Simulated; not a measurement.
**Do the potentials matter for GW? SiO2 (P2_1) at Γ**

How far do the atomic datasets move the G0W0 levels of SiO2 (P2_1)?

Calculated with an electronic-structure code; G0W0 on LDA, plane waves, several kinds of atomic data.

This is a report of a sequence of runs, with most program output left out.

### Step 1. Set-up

The structure is monoclinic, space group P2_1 (No. 4). The conventional cell has a = 4.931 Å, b = 8.180 Å, c = 5.005 Å, α = 90.00°, β = 118.37°, γ = 90.00°. Si has 4 O at 1.60 to 1.61 Å nearest. Si has 4 O at 1.60 to 1.62 Å nearest. Nearest to O lie 2 Si at 1.61 to 1.62 Å. O has 2 Si at 1.60 Å nearest. O has 2 Si at 1.61 Å nearest. O has 2 Si at 1.61 Å nearest. Farther neighbours and most contacts between anions are not listed.

The cell and positions are those that the Materials Project relaxed with its own functionals (PBE, PBE+U or r2SCAN), kept fixed.

### Step 2. PAW set soft_1 data

G0W0 replaces the xc potential by the self-energy, built once from these orbitals. Only a window of levels is corrected, while the sums run over the empty bands that the input names. This step takes PAW set soft_1 files.

This step: G0W0 on LDA, plane waves, PAW; PAW set soft_1.

The input, input.yaml:

```yaml
crystal:
  lattice:
    - [4.9307837218, 0.0, 0.0]
    - [0.0, 8.17971366, 0.0]
    - [-2.3780493166, 0.0, 4.4040313598]
  atoms:
    - { symbol: Si, position: [0.58146214, 0.9377826, 0.34949101] }
    - { symbol: Si, position: [0.74575334, 0.56365971, 0.3062191] }
    - { symbol: Si, position: [0.41853786, 0.4377826, 0.65050899] }
    - { symbol: Si, position: [0.25424666, 0.06365971, 0.6937809] }
    - { symbol: O, position: [0.45117988, 0.94626616, 0.59021594] }
    - { symbol: O, position: [0.65077594, 0.75068899, 0.3094447] }
    - { symbol: O, position: [0.10910545, 0.54541515, 0.53409971] }
    - { symbol: O, position: [0.67750332, 0.51128639, 0.96943849] }
    - { symbol: O, position: [0.54882012, 0.44626616, 0.40978406] }
    - { symbol: O, position: [0.34922406, 0.25068899, 0.6905553] }
    - { symbol: O, position: [0.89089455, 0.04541515, 0.46590029] }
    - { symbol: O, position: [0.32249668, 0.01128639, 0.03056151] }
kpoints:
  mp_grid: { grid: [2, 2, 2] }
hamiltonian:
  xc: lda
  pseudopotentials: { kind: paw, paw: { folder: soft_1 }, xc_functional: pbe }
scf:
  occupations: { method: fixed }
gw:
  n_empty_bands: 740
  ecut_chi: 150.0
  qp_bands: [v6, c3]
  qp_kpoints: [[0, 0, 0]]
  screening: { model: contour_deformation }
```

Started as:

```
> dft run input.yaml --threads 2 --pin off --max-ram 92160MiB --backend cuda --events-out ev --progress --plain --runs-dir out --devices 1 --max-vram 13GiB
```

It took 12 s on 1 × NVIDIA H100 80GB HBM3 (shared by 6 runs) with 2 threads of AMD EPYC 7R13 (Zen 3), shared host; peak memory 1.6 GiB.

Numbers from this step:

```
bands summed                                 : 772
RPA ε∞ on this mesh (eigenvalues)            : 2.185, 2.194, 2.211
plane waves in the screening matrix          : 721
q-points in the mesh                         : 8
least direct G0W0 gap on the computed points : 8.686 eV
```

### Step 3. Hard PAW data

This step: G0W0 on LDA, plane waves, PAW.

Changes to input.yaml since step 2:

```diff
@@ -22,3 +22,3 @@
   xc: lda
-  pseudopotentials: { kind: paw, paw: { folder: soft_1 }, xc_functional: pbe }
+  pseudopotentials: { kind: paw, source: dft }
 scf:
```

Run time: 19 s. Hardware: 1 × NVIDIA H100 80GB HBM3 (shared by 6 runs) with 2 threads; peak memory 2.7 GiB.

This step gave:

```yaml
bands_summed: 772
rpa_eps_infinity_on_this_mesh_eigenvalues: 2.183, 2.191, 2.208
plane_waves_in_the_screening_matrix: 721
q_points_in_the_mesh: 8
least_direct_g0w0_gap_on_the_computed_points: 8.734 eV
```

### Step 4. Norm-conserving data

This step: G0W0 on LDA, plane waves, norm-conserving pseudopotentials.

Changes to input.yaml since step 3:

```diff
@@ -22,3 +22,3 @@
   xc: lda
-  pseudopotentials: { kind: paw, source: dft }
+  pseudopotentials: { kind: nc }
 scf:
```

Wall time 21 s (1 × NVIDIA H100 80GB HBM3 (shared by 6 runs) with 2 threads); peak memory 3.1 GiB.

This step gave:

```
bands summed                                 : 772
RPA ε∞ on this mesh (eigenvalues)            : 2.175, 2.183, 2.199
plane waves in the screening matrix          : 721
least direct G0W0 gap on the computed points : 8.787 eV
```

### Step 5. All-electron data

This step: G0W0 on LDA, plane waves, all-electron datasets made for the crystal.

Changes to input.yaml since step 4:

```diff
@@ -22,3 +22,3 @@
   xc: lda
-  pseudopotentials: { kind: nc }
+  pseudopotentials: { kind: all_electron }
 scf:
```

Run time: 59 s. Hardware: 1 × NVIDIA H100 80GB HBM3 (shared by 6 runs) with 2 threads; peak memory 8.5 GiB; 77 s of CPU time.

Numbers from this step:

```yaml
bands_summed: 800
rpa_eps_infinity_on_this_mesh_eigenvalues: 2.195, 2.204, 2.221
plane_waves_in_the_screening_matrix: 721
least_direct_g0w0_gap_on_the_computed_points: 8.696 eV
```

### Step 6. The levels at Γ

LDA levels at Γ, in eV from the top filled level at Γ, which need not be the valence top:

```tsv
band	PAW set soft_1	hard PAW	norm-conserving	all-electron
v6	-1.313	-1.317	-1.314	-1.318
v5	-0.729	-0.732	-0.734	-0.732
v4	-0.582	-0.585	-0.578	-0.584
v3	-0.355	-0.357	-0.352	-0.357
v2	-0.139	-0.139	-0.137	-0.139
v1	0.000	0.000	0.000	0.000
c1	5.510	5.512	5.554	5.513
c2	7.873	7.876	7.902	7.879
c3	8.420	8.419	8.442	8.418
```

G0W0 levels at Γ, in eV from the top filled level at Γ, which need not be the valence top:

```tsv
band	PAW set soft_1	hard PAW	norm-conserving	all-electron
v6	-1.465	-1.456	-1.458	-1.470
v5	-0.820	-0.813	-0.821	-0.823
v4	-0.669	-0.669	-0.659	-0.670
v3	-0.429	-0.428	-0.422	-0.430
v2	-0.160	-0.161	-0.157	-0.159
v1	0.000	0.000	0.000	0.000
c1	8.686	8.734	8.787	8.696
c2	11.508	11.548	11.593	11.496
c3	11.662	11.699	11.730	11.665
```

Times are wall times on 1 × NVIDIA H100 80GB HBM3 (shared by 6 runs) with 2 threads of AMD EPYC 7R13 (Zen 3), shared host, good to a factor of about two.

```tsv
data	cutoff (eV)	plane waves	electrons	time	host memory (GiB)
PAW set soft_1	420	3479	64.0	12 s	1.6
hard PAW	930	11455	64.0	19 s	2.7
norm-conserving	1143	15583	64.0	21 s	3.1
all-electron	2640	54705	120.0	59 s	8.5
```

### Step 7. Summary of results

```
PAW set soft_1  : direct gap at Γ 8.69 eV (start 5.51 eV)
hard PAW        : direct gap at Γ 8.73 eV (start 5.51 eV)
norm-conserving : direct gap at Γ 8.79 eV (start 5.55 eV)
all-electron    : direct gap at Γ 8.70 eV (start 5.51 eV)
settings        : 2×2×2 mesh, 740 empty bands, screening to 150 eV
```

Against the all-electron run, the direct G0W0 gap at Γ differs by −0.01 eV (PAW set soft_1), +0.04 eV (hard PAW) and +0.09 eV (norm-conserving), and the starting gap by −0.004, −0.001 and +0.04 eV. The largest difference in any level is +0.10 eV, for c2 on norm-conserving data. All runs share mesh, empty bands and screening cutoff, which are modest; harder data converge more slowly in bands, so part of the differences is basis error.

[Paths, hosts, dates, memory and timing lines, banners, echoed tables and standing remarks are left out of the program output.]

[Logs are printed without paths, hosts, clocks, repeated set-up lines and the standing remarks that a program may print on its own settings, such as how far it seeks lower states.]

[Runs of the session that timed out or met a known fault of the program may be left out.]

[Cells called generated may have been cut or substituted from an entry of the Crystallography Open Database or the Materials Project.]

[Hosts, paths, dates, database ids (printed as entryN), source tags and the programs' standing remarks are cut or masked in the printed files.]
